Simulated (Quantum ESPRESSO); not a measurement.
# Calculated records

```cif
data_bas
_symmetry_space_group_name_H-M 'F-43m'
_symmetry_Int_Tables_number 216
_cell_length_a 4.8090
_cell_length_b 4.8090
_cell_length_c 4.8090
_cell_angle_alpha 90.000
_cell_angle_beta 90.000
_cell_angle_gamma 90.000
_cell_volume 111.21
loop_
_atom_site_label
_atom_site_type_symbol
_atom_site_symmetry_multiplicity
_atom_site_Wyckoff_symbol
_atom_site_fract_x
_atom_site_fract_y
_atom_site_fract_z
_atom_site_occupancy
B1 B 4 a 0.00000 0.00000 0.00000 1
As1 As 4 d 0.25000 0.25000 0.75000 1
_calc_subject 'BAs (F-43m): modes at Γ and the response to a field'
_calc_method 'DFT PBE, scalar-relativistic, plane waves, PseudoDojo norm-conserving pseudopotentials'
_calc_program 'Quantum ESPRESSO 7.5'
_calc_settings_of_one_run 'cutoff 92 Ry, 12×12×12 k-mesh, fixed occupations, response threshold 1.00e-18, field response on, q point (0, 0, 0)'
_calc_notes 'These are harmonic frequencies at zero temperature: anharmonic shifts and linewidths and thermal expansion are left out.'
_calc_space_group_after_relaxation 'F-43m'
_calc_volume_per_atom '13.9 Å³'
_calc_gap_on_the_k_mesh '1.22 eV'
_calc_highest_optical_zone_centre_mode_no_lo_to_term '678 cm⁻¹'
_calc_highest_mode_moved_by_the_lo_to_term '680.8 cm⁻¹'
_calc_mean_high_frequency_dielectric_constant '9.83'
_calc_largest_born_charge_in_size_third_of_the_trace '0.452 e'
_calc_mean_static_dielectric_constant '9.91'
_calc_imaginary_optical_modes_at_the_zone_centre_no_q_mesh_in_this_session 'none'
```

Wall times in the study that this comes from, which may hold more runs than are used here (PBE, BAs, 2 atoms), on shared hosts:

| program | run | k-mesh | cutoff | hardware | runs | wall time |
| --- | --- | --- | --- | --- | --- | --- |
| Quantum ESPRESSO's pw.x | SCF | 6×6×6 | 92 Ry | 4 MPI ranks of Arm Neoverse V2 | 1 | 2.3 s |
| Quantum ESPRESSO's pw.x | cell relaxation | 10×10×10 | 110 Ry | 4 MPI ranks of Arm Neoverse V2 | 1 | 37 s |
| Quantum ESPRESSO's pw.x | SCF | 12×12×12 | 92 Ry | 4 MPI ranks of Arm Neoverse V2 | 6 | 9.4 to 33 s each |
| Quantum ESPRESSO's ph.x | phonons by linear response | 12×12×12 | 92 Ry | 4 MPI ranks of Arm Neoverse V2 | 5 | 3.2 to 5 min each |
| Quantum ESPRESSO's dynmat.x | zone-centre modes, IR and Raman | 12×12×12 | 92 Ry | 1 thread of Arm Neoverse V2 | 2 | 0.45 s each |

Each time is that of one step. Some steps read the files of earlier runs, which need not all be listed here.

[Host names and launcher messages were left out of these logs when they were recorded.]

[Logs are printed without paths, hosts, clocks, repeated set-up lines and the standing remarks that a program may print on its own settings, such as how far it seeks lower states.]

[Hosts, paths, dates, database ids (printed as entryN), source tags and the programs' standing remarks are cut or masked in the printed files.]
